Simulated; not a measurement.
# BP (F-43m): B_i (6-fold void), q = +1

Aim: the structure, spin and electronic states of B_i (6-fold void) in BP (F-43m) with charge +1. The model is a cell of 54 host atoms with 1 B put in.

Main program and level: unnamed code; plane-wave PAW DFT, r2SCAN; relaxation and single points of a defect supercell at fixed charge in a uniform background.

## Step 1: The structure

The cell holds 55 atoms: 28 B and 27 P. Cell: a = 9.623 Å, b = 9.623 Å, c = 9.623 Å, α = 60.0°, β = 60.0°, γ = 60.0°. It derives from BP (space group F-43m). Nearest the centre at fractional (0.792, 0.125, 0.292): B55 at 0.00 Å, P38 at 1.88 Å, B3 at 1.88 Å, B45 at 1.88 Å, P50 at 1.88 Å, P20 at 1.88 Å, B39 at 1.88 Å, P52 at 2.95 Å. The cell carries charge +1.

Coordinates:

```xyz
55
Lattice="0.0000 6.8046 6.8046 6.8046 0.0000 6.8046 6.8046 6.8046 0.0000" Properties=species:S:1:pos:R:3 pbc="T T T"
B     0.0000    0.0000    0.0000
P     3.4023    3.4023    3.4023
B     2.2682    2.2682    0.0000
P     5.6705    5.6705    3.4023
B     4.5364    4.5364    0.0000
P     7.9386    7.9386    3.4023
B     2.2682    0.0000    2.2682
P     5.6705    3.4023    5.6705
B     4.5364    2.2682    2.2682
P     7.9386    5.6705    5.6705
B     6.8046    4.5364    2.2682
P    10.2068    7.9386    5.6705
B     4.5364    0.0000    4.5364
P     7.9386    3.4023    7.9386
B     6.8046    2.2682    4.5364
P    10.2068    5.6705    7.9386
B     9.0727    4.5364    4.5364
P    12.4750    7.9386    7.9386
B     0.0000    2.2682    2.2682
P     3.4023    5.6705    5.6705
B     2.2682    4.5364    2.2682
P     5.6705    7.9386    5.6705
B     4.5364    6.8046    2.2682
P     7.9386   10.2068    5.6705
B     2.2682    2.2682    4.5364
P     5.6705    5.6705    7.9386
B     4.5364    4.5364    4.5364
P     7.9386    7.9386    7.9386
B     6.8046    6.8046    4.5364
P    10.2068   10.2068    7.9386
B     4.5364    2.2682    6.8046
P     7.9386    5.6705   10.2068
B     6.8046    4.5364    6.8046
P    10.2068    7.9386   10.2068
B     9.0727    6.8046    6.8046
P    12.4750   10.2068   10.2068
B     0.0000    4.5364    4.5364
P     3.4023    7.9386    7.9386
B     2.2682    6.8046    4.5364
P     5.6705   10.2068    7.9386
B     4.5364    9.0727    4.5364
P     7.9386   12.4750    7.9386
B     2.2682    4.5364    6.8046
P     5.6705    7.9386   10.2068
B     4.5364    6.8046    6.8046
P     7.9386   10.2068   10.2068
B     6.8046    9.0727    6.8046
P    10.2068   12.4750   10.2068
B     4.5364    4.5364    9.0727
P     7.9386    7.9386   12.4750
B     6.8046    6.8046    9.0727
P    10.2068   10.2068   12.4750
B     9.0727    9.0727    9.0727
P    12.4750   12.4750   12.4750
B     2.8352    7.3716    6.2375
```

Screening for the image-charge correction: ε∞ = 9.31, ε0 = 9.42, computed on the host (DFPT, PBEsol, on the r2SCAN cell), and a cell off the functional's own equilibrium shifts the ionic part.

The cell's shortest repeat is 9.6 Å.

## Step 2: Relaxing the atoms, r2SCAN

Random displacements of about 0.05 Å break the site symmetry at the start, so that the relaxation can reach a distorted minimum if there is one. Forces are taken on a 2×2×2 shifted mesh. The cell holds 1 electron fewer than the neutral one, with a uniform background that keeps it neutral on the whole.

qp1.relax/input.yaml reads:

```yaml
crystal:
  lattice:
    - [0.0, 2.26818541, 2.26818541]
    - [2.26818541, 0.0, 2.26818541]
    - [2.26818541, 2.26818541, 0.0]
  atoms:
    - { symbol: B, position: [0.0, 0.0, 0.0] }
    - { symbol: P, position: [0.75, 0.75, 0.75] }
  supercell: [3, 3, 3]
  defects:
    - { interstitial: { symbol: B, position: [0.791667, 0.125, 0.291667] } }
total_charge: 1
basis:
  ecutwfc: 500
  xc_grid: 2
hamiltonian:
  xc: r2scan
  pseudopotentials: { kind: paw, paw: { folder: soft_1 } }
kpoints:
  mp_grid: { grid: [2, 2, 2], shift: [0.5, 0.5, 0.5] }
scf:
  occupations: { method: fixed }
  max_iter: 80
output:
  forces: true
  charged_corrections: { epsilon: 9.31, static_epsilon: 9.42 }
relax:
  f_tol: 0.02
  max_steps: 80
  random_displacement: { amplitude: 0.05, seed: 1397 }
checkpoint:
  write: "../qp1.relax.run"
  compress: false
  write_wavefunctions: true
  write_every: 100000
```

Run with:

```console
> dft run input.yaml --threads 4 --pin off --max-ram 7536MiB --backend cpu --events-out ev --progress --plain --runs-dir out
```

Numbers of over 12 decimals in the logs are rounded to 6 here.

The log of the run:

```text
[... repeated set-up lines and file paths are left out, and long positions are rounded to six places ...]
Engine: dft, x86_64-unknown-linux-gnu
Pseudopotentials: kind: paw
Pseudopotential: B, paw, valence charge 3, recommended cutoff 500 eV (meta_gga), soft_1/B.paw
Pseudopotential: P, paw, valence charge 5, recommended cutoff 500 eV (meta_gga), soft_1/P.paw
Functional definition: r2SCAN
  parameter k0 = 0.174
  parameter k1 = 0.065
  parameter a1 = 4.9479
  exchange = r2scan_x(k0 = k0, k1 = k1, a1 = a1)
  correlation = r2scan_c
Crystal: 55 atoms, lattice volume = 630.129 Å³
Basis set: ecut = 500 eV, 16049 PW (Γ), exchange–correlation on 144×144×144 points (8 copies of the dense FFT grid, shifted against one another)
Bands: 164, of which v1, the nominal top of the filled ones, is band 109 counted from 1 (108 counted from 0)
Symmetry: 1 space group operations
k-points: 4 of 8 (time reversal used)
Non-local potential: B, projectors of the file, l = 0: 2, l = 1: 2, l = 2: 1
Non-local potential: P, projectors of the file, l = 0: 2, l = 1: 2, l = 2: 1
PAW form: soft (Blöchl's): semilocal exchange-correlation on the pseudo side does not see the compensation charge
PAW frozen core: B, regenerated for the run's functional (the file was generated under x = pbe(κ = 0.804, μ = 0.219515), c = pbe(β = 0.066725))
PAW frozen core: P, regenerated for the run's functional (the file was generated under x = pbe(κ = 0.804, μ = 0.219515), c = pbe(β = 0.066725))
PAW one-centre angular grid: B, 302 points (default); XC on 223 of its mesh's 2233 points in the sphere
PAW one-centre angular grid: P, 302 points (default); XC on 160 Gauss nodes
Initial density: superposition of atomic densities (chi_scale 0.1, normalization cell, long waves kept (reshape's long-wave potential 0.02 eV rms))
Initial wavefunctions: pseudopotential atomic-orbital guess
Functional: x = r2scan, c = r2scan; τ floored in thin density (d = 2e-4 eV/Å³)
SCF iter   1: F=—  HF=-24920.265137 eV  |F-HF|=—  |Δ(HF+E_count)|=         —  Δρ=8.68e-2  dr2=5.31e1  dr2_τ=5.96e0  ethr=3.10e-3  ⟨swp⟩=5.0  Hψ=2323  notcnv=0  defer=209
preconditioner: auto → Resta (q_TF=auto, 2.286 Å⁻¹)  ε∞=4.5  [insulator: Δε(μ)=0.759 eV  Ē_g=11.698 eV  n_scr=136 (ndim 8)  ℏωp=21.8 eV  f_vac=0.000  ε∞_Penn≈4.5]
SCF iter   2: F=—  HF=-24910.180681 eV  |F-HF|=—  |Δ(HF+E_count)|=    1.01e1  Δρ=4.32e-2  dr2=1.15e1  dr2_τ=2.47e-1  ethr=3.10e-3  ⟨swp⟩=3.0  Hψ=1154  notcnv=0  defer=209
SCF iter   3: F=—  HF=-24908.983645 eV  |F-HF|=—  |Δ(HF+E_count)|=    1.20e0  Δρ=8.61e-3  dr2=5.08e-1  dr2_τ=1.71e-2  ethr=3.10e-3  ⟨swp⟩=2.0  Hψ=781  notcnv=0  defer=208
SCF iter   4: F=—  HF=-24909.018584 eV  |F-HF|=—  |Δ(HF+E_count)|=   3.49e-2  Δρ=1.54e-3  dr2=1.12e-2  dr2_τ=6.46e-4  ethr=2.33e-4  ⟨swp⟩=3.0  Hψ=796  notcnv=0  defer=212
SCF iter   5: F=—  HF=-24909.023903 eV  |F-HF|=—  |Δ(HF+E_count)|=   5.32e-3  Δρ=2.79e-4  dr2=9.24e-4  dr2_τ=4.54e-5  ethr=5.14e-6  ⟨swp⟩=3.0  Hψ=908  notcnv=0  defer=212
SCF iter   6: F=—  HF=-24909.023679 eV  |F-HF|=—  |Δ(HF+E_count)|=   2.24e-4  Δρ=7.61e-5  dr2=6.34e-5  dr2_τ=2.93e-6  ethr=4.24e-7  ⟨swp⟩=3.2  Hψ=995  notcnv=0  defer=212
SCF iter   7: F=-24909.023674 eV  HF=-24909.023675 eV  |F-HF|=3.83e-7  |Δ(HF+E_count)|=   3.75e-6  Δρ=1.65e-5  dr2=1.53e-6  dr2_τ=1.62e-7  ethr=4.59e-9  ⟨swp⟩=6.0  Hψ=2180  notcnv=0
SCF 1 converged in 7 iterations: F = -24909.023674 eV  dr2 = 1.53e-6
  greatest PAW one-centre occupation: 0.766 electrons in one spin orbital (limit 2), on the P atom at site 41 (counted from 0), in its partial waves of l = 0
relax step   1: F+E_penalty+E_count = -24909.02367439 eV  Δ(F+E_penalty+E_count) = +0.000e0 eV  max|allowed force component| = 2.566e0 eV/Å  Δτ_max = 0.0000 Å  (7 SCF iters, dr2 threshold 1.00e-5 eV, accepted)
[... the SCF cycles and remarks between the steps are left out from here to the last step ...]
relax step   2: F+E_penalty+E_count = -24910.58675348 eV  Δ(F+E_penalty+E_count) = -1.563e0 eV  max|allowed force component| = 1.253e0 eV/Å  Δτ_max = 0.0932 Å  (5 SCF iters, dr2 threshold 1.00e-4 eV, accepted)
relax step   3: F+E_penalty+E_count = -24910.94269655 eV  Δ(F+E_penalty+E_count) = -3.559e-1 eV  max|allowed force component| = 5.662e-1 eV/Å  Δτ_max = 0.2000 Å  (5 SCF iters, dr2 threshold 9.82e-5 eV, accepted)
relax step   4: F+E_penalty+E_count = -24911.00997299 eV  Δ(F+E_penalty+E_count) = -6.728e-2 eV  max|allowed force component| = 1.338e-1 eV/Å  Δτ_max = 0.1020 Å  (5 SCF iters, dr2 threshold 6.54e-5 eV, accepted)
relax step   5: F+E_penalty+E_count = -24911.01512390 eV  Δ(F+E_penalty+E_count) = -5.151e-3 eV  max|allowed force component| = 1.201e-2 eV/Å  Δτ_max = 0.0214 Å  (5 SCF iters, dr2 threshold 1.12e-6 eV, accepted)
iter 1 solved again at ethr=6.00e-11 eV; its pass at ethr=3.10e-3 eV (dr2=1.31e-7 eV) is discarded
SCF iter   1: F=—  HF=-24911.015124 eV  |F-HF|=—  |Δ(HF+E_count)|=         —  Δρ=3.31e-6  dr2=1.31e-7  dr2_τ=7.97e-9  ethr=6.00e-11  ⟨swp⟩=1.0  Hψ=1544  notcnv=0  defer=211
SCF iter   2: F=-24911.015124 eV  HF=-24911.015124 eV  |F-HF|=7.98e-9  |Δ(HF+E_count)|=   3.00e-9  Δρ=1.76e-6  dr2=1.72e-8  dr2_τ=6.54e-10  ethr=4.59e-11  ⟨swp⟩=3.0  Hψ=2019  notcnv=0
SCF 6 converged in 2 iterations: F = -24911.015124 eV  dr2 = 1.72e-8
relax step   6: F+E_penalty+E_count = -24911.01512397 eV  Δ(F+E_penalty+E_count) = -6.772e-8 eV  max|allowed force component| = 1.200e-2 eV/Å  Δτ_max = 0.0000 Å  (2 SCF iters, accepted)
NSCF: frozen V_eff on 4 k-points
the band table was solved once a step of the walk had ended and its energy, with any forces and stress, was formed, with the checks that follow a solve (4075 applications of the Hamiltonian). They found nothing against the state; [...]
iter 1 solved again at ethr=7.84e-12 eV; its pass at ethr=3.10e-3 eV (dr2=1.71e-8 eV) is discarded
SCF iter   1: F=—  HF=-24911.015124 eV  |F-HF|=—  |Δ(HF+E_count)|=         —  Δρ=1.76e-6  dr2=1.71e-8  dr2_τ=6.57e-10  ethr=7.84e-12  ⟨swp⟩=1.0  Hψ=1828  notcnv=0
SCF iter   2: F=-24911.015124 eV  HF=-24911.015124 eV  |F-HF|=4.22e-9  |Δ(HF+E_count)|=   6.88e-9  Δρ=1.11e-6  dr2=6.17e-9  dr2_τ=1.10e-10  ethr=7.84e-12  ⟨swp⟩=4.0  Hψ=1314  notcnv=0
SCF 7 converged in 2 iterations: F = -24911.015124 eV  dr2 = 6.17e-9
NSCF: frozen V_eff on 4 k-points
the band table was solved once a step of the walk had ended and its energy, with any forces and stress, was formed, with the checks that follow a solve (2449 applications of the Hamiltonian). They found nothing against the state; [...]
SCF converged after 2 iterations
Free energy (F): -24911.015124 eV
Harris-Foulkes:  -24911.015124 eV  (|F-HF|=4.22e-9)
Internal energy: -24911.015124 eV  (E = F + TS)
E sigma→0 (E₀):  -24911.015124 eV
Fermi energy:    9.888017 eV
--- Per-component energies (eV) ---
  E_band       = 536.207378
  E_kinetic    = 3301.978878
  E_local      = -1657.477007  (includes V_loc(G=0)·N_el)
  E_nonlocal   = 1052.867246
  E_hartree    = 477.908819
  E_xc         = -2764.743395
  E_vxc        = -2974.022184  (∫ρ·V_xc dr)
  E_paw        = -17510.655345  (= ΣΔE_a)
  E_vpaw       = -278.082067  (= ΣTr[D̂ρ^β])
  E_aug_tail   = 0.000008  (compensation charges beyond the density's cutoff)
  E_vtau       = 135.124803  (kinetic-family band-sum trace: ∫τ·v_τ [+ j·A + Jᵃ·Aᵃ] dr)
  E_ewald      = -7807.925204
  E_core_change = -2.969123  (= ΣΔE_core)
  E_smearing   = -0.000000  (= −TS)
  E_closure    = -0.000000  (closes the sum)
  E_deformation_potential = 16.462148  (in the stress; not in F)
  Σ components = -24911.015124   (vs F -24911.015124, Δ=0.00e0)
--- Forces (eV/Å), atoms counted from 1 ---
  atom   1  B     -0.00226619    -0.00178625     0.00921480
  atom   2  P      0.00994782    -0.00488204     0.00316231
  atom   3  B     -0.00045611     0.00818511    -0.01187706
  [... 16 atoms left out ...]
  atom  20  P      0.01196761     0.00781920     0.00191584
  [... 1 atom left out ...]
  atom  22  P      0.00810652    -0.00147507    -0.00662206
  [... 15 atoms left out ...]
  atom  38  P     -0.00169800    -0.00283335     0.00941348
  atom  39  B      0.00390365     0.00475922     0.00578684
  [... 1 atom left out ...]
  atom  41  B     -0.00105042     0.00229097     0.00071935
  [... 3 atoms left out ...]
  atom  45  B      0.00124434    -0.00326640    -0.00711402
  [... 4 atoms left out ...]
  atom  50  P     -0.00188715     0.00157244    -0.00342750
  [... 1 atom left out ...]
  atom  52  P     -0.00051183     0.01044046    -0.00302191
  [... 2 atoms left out ...]
  atom  55  B     -0.00805557    -0.00988253     0.01131781
  max |Σ_I F_I| component: 3.53e-3 eV/Å
--- Charged-cell corrections in eV (Makov–Payne, q = +1.000 e, ε = 9.420) ---
  F (periodic)     = -24911.015124  (uncorrected; the corrections below are reported, never added to it)
  E_corr1          = +0.257494  (monopole, q²α_M/2εL)
  F Makov-Payne    = -24910.757630  (F + E_corr1; no measured alignment; for a localised charge, not one spread in a band: unchecked)
  no potential alignment in this run, which stands beside a crystal: run the host's input off dft write-host-input, and read the two finished runs by dft place-levels (neither reads a slab, a wire or a sheet, whose cell leaves a vacuum)
--- Band table (eV) ---
  k-point 0: bands = ["-7.2046", "-6.1849", "-5.5786", "-5.3015", [... 156 left out ...] "15.6156", "15.7487", "16.3492", "16.5110"]
  k-point 1: bands = ["-7.0600", "-6.2433", "-5.9336", "-5.5561", [... 156 left out ...] "15.7331", "15.7983", "15.8685", "15.9145"]
  [... further k-points left out ...]
--- Relaxed structure (6 steps of the walk, 6 accepted, 0 SCFs on fresh bases) ---
  F+E_penalty+E_count = -24911.01512397 eV   max|allowed force component| = 1.200e-2 eV/Å
  atoms:
    - { symbol: B, position: [0.003697, -0.000137, -0.007368] }
    - { symbol: P, position: [0.250727, 0.248517, 0.250163] }
    - { symbol: B, position: [-0.006321, -0.002743, 0.343747] }
    [... 16 atoms left out ...]
    - { symbol: P, position: [0.584403, 0.254730, 0.237581] }
    [... 1 atom left out ...]
    - { symbol: P, position: [0.581115, 0.247199, 0.590411] }
    [... 15 atoms left out ...]
    - { symbol: P, position: [0.923135, 0.255018, 0.237569] }
    - { symbol: B, position: [0.665291, -0.002763, 0.343695] }
    [... 1 atom left out ...]
    - { symbol: B, position: [0.665149, -0.002882, 0.672591] }
    [... 3 atoms left out ...]
    - { symbol: B, position: [0.665301, 0.325476, 0.343857] }
    [... 4 atoms left out ...]
    - { symbol: P, position: [0.922839, 0.916382, 0.237660] }
    [... 1 atom left out ...]
    - { symbol: P, position: [0.915257, 0.913070, 0.590343] }
    [... 2 atoms left out ...]
    - { symbol: B, position: [0.790011, 0.122058, 0.298094] }
```

The job ended after 2.7 min (4 threads of Intel Xeon Platinum 8259CL at 2.50GHz (Skylake/Cascade Lake), shared host; peak memory 3 GiB).

Step by step:

| step | energy less that of the first step (eV) | largest force component (eV/Å) |
| --- | --- | --- |
| 1 | 0.0000 | 2.5661 |
| 2 | -1.5631 | 1.2532 |
| 3 | -1.9190 | 0.5662 |
| 4 | -1.9863 | 0.1338 |
| 5 | -1.9915 | 0.0120 |
| 6 | -1.9915 | 0.0120 |

The atoms that moved most (Å, from the sites as typed, ahead of the random displacement, the mean shift of all atoms taken out):

```csv
atom,dx,dy,dz,length
P38,-0.047,-0.046,0.084,0.107
P20,-0.048,-0.083,0.045,0.106
P50,-0.082,-0.048,0.046,0.105
B45,0.022,0.056,-0.057,0.083
B3,0.056,0.022,-0.056,0.082
B39,0.056,0.055,-0.022,0.082
B7,-0.030,-0.031,0.048,0.064
B43,-0.031,-0.047,0.031,0.064
```

The largest force component ends at 0.0120 eV/Å, within the tolerance of 0.02 eV/Å. The energy fell by 1.99 eV, counted from the randomly displaced start.

Neighbours of B55 at the end:

```csv
atom,distance (Å)
B45,1.858
B3,1.859
B39,1.861
P38,1.940
P20,1.941
P50,1.941
B41,2.943
P22,2.952
P52,2.952
P34,2.954
```

(Continued in part 2 of 2.)

[Logs are printed without paths, hosts, clocks, repeated set-up lines and the standing remarks that a program may print on its own settings, such as how far it seeks lower states.]

[Hosts, paths, dates, database ids (printed as entryN), source tags and the programs' standing remarks are cut or masked in the printed files.]

[A defect's name tells the site on which it was built; relaxed atoms can leave that site.]

[For some hosts the program warned that the k-mesh of the response run may be too coarse for force constants and the static dielectric constant; such warnings are not shown here.]
